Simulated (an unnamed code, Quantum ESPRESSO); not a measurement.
# TbP: heat capacity C_V against temperature, fitted and tested on a withheld row

System: TbP, 1 Tb and 1 P in the cell, space group Fm-3m. Cell as run: a = 3.965, b = 3.965, c = 3.965 Å, angles 60.0, 60.0, 60.0°, 2 atoms.

Method: DFT PBEsol, scalar-relativistic, plane waves, PseudoDojo norm-conserving, 4f in core pseudopotentials (Quantum ESPRESSO 7.5). Settings shared by all rows: cutoff 42 Ry, 12×12×12 k-mesh, Methfessel-Paxton occupations, smearing width 0.02 Ry, 4×4×4 q-mesh, acoustic sum rule “crystal”, DOS mesh 14×14×14. The files freeze the 4f shell of Tb into the core, so its moment is left out. These are harmonic frequencies at zero temperature: anharmonic shifts and linewidths and thermal expansion are left out. Spin-orbit coupling is left out, which can matter for the heavy elements here. The 4f electrons are frozen in the core as for a trivalent ion, in files made for PBE, so their moments and any magnetic order are left out. The relaxation ran at 42 Ry, under the 50 Ry recommended for these files; the stress of so short a basis can leave the cell about one per cent too small. The cutoff lies under the value recommended for these files.

Harmonic thermodynamic functions per atom, summed over the density of states scaled to three modes an atom; melting is ignored.

Computed values, one withheld:

```csv
temperature (K),heat capacity C_V (J/mol-atom/K)
0,0.00
50,6.33
100,14.16
200,20.97
300,23.02
400,23.82
500,24.22
600,?
700,24.57
800,24.66
900,24.72
1000,24.76
```

**Question.** What heat capacity C_V should the row at temperature = 600 K hold? Fit a suitable law to the other rows.

**Law.** At high temperature the harmonic heat capacity approaches 3R as C_V = 3R (1 − Θ²/20T² + b/T⁴), a parabola in 1/T², with Θ the second-moment Debye temperature. Only rows above 0.85 × 3R are used. In symbols, C_V = c0 + c1 w + c2 w², w = 10⁴/T², with heat capacity C_V in J/mol-atom/K.

**Fit.** Least squares on 7 rows gives c0 = 24.9502, c1 = -18.8804 and c2 = 13.5367.

```csv
temperature (K),w,computed,fit,computed − fit
300,0.11111,23.02,23.019,0.001
400,0.0625,23.82,23.823,-0.003
500,0.04,24.22,24.217,0.003
700,0.020408,24.57,24.571,-0.001
800,0.015625,24.66,24.658,0.002
900,0.012346,24.72,24.719,0.001
1000,0.01,24.76,24.763,-0.003
```

The intercept, 24.95, stands against 3R = 24.94 J/(mol K). From the linear term, Θ = √(−20 × 10⁴ c1 / c0) = 389 K.

**Prediction.** At temperature = 600 K, w = 0.027778, so the law predicts 24.436 J/mol-atom/K. The computed value is 24.44 J/mol-atom/K, within one unit of its last digit of the prediction. The row lies between fitted rows, so this is an interpolation. The miss is of the size of the rounding of the printed values.

Wall times in the study that this comes from, which may hold more runs than are used here (PBEsol, TbP, 2 atoms, k-mesh 12×12×12, cutoff 42 Ry, q-mesh 4×4×4), on shared hosts:

| program | run | hardware | wall time |
| --- | --- | --- | --- |
| Quantum ESPRESSO's ph.x | phonons by linear response | 4 MPI ranks of Arm Neoverse V1 | 38 min |
| Quantum ESPRESSO's matdyn.x | phonon density of states, Eliashberg function | 1 thread of Arm Neoverse V1 | 13 s |

Each time is that of one step. Some steps read the files of earlier runs, which need not all be listed here.

[Host names and launcher messages were left out of these logs when they were recorded.]

[Logs are printed without paths, hosts, clocks, repeated set-up lines and the standing remarks that a program may print on its own settings, such as how far it seeks lower states.]

[Hosts, paths, dates, database ids (printed as entryN), source tags and the programs' standing remarks are cut or masked in the printed files.]
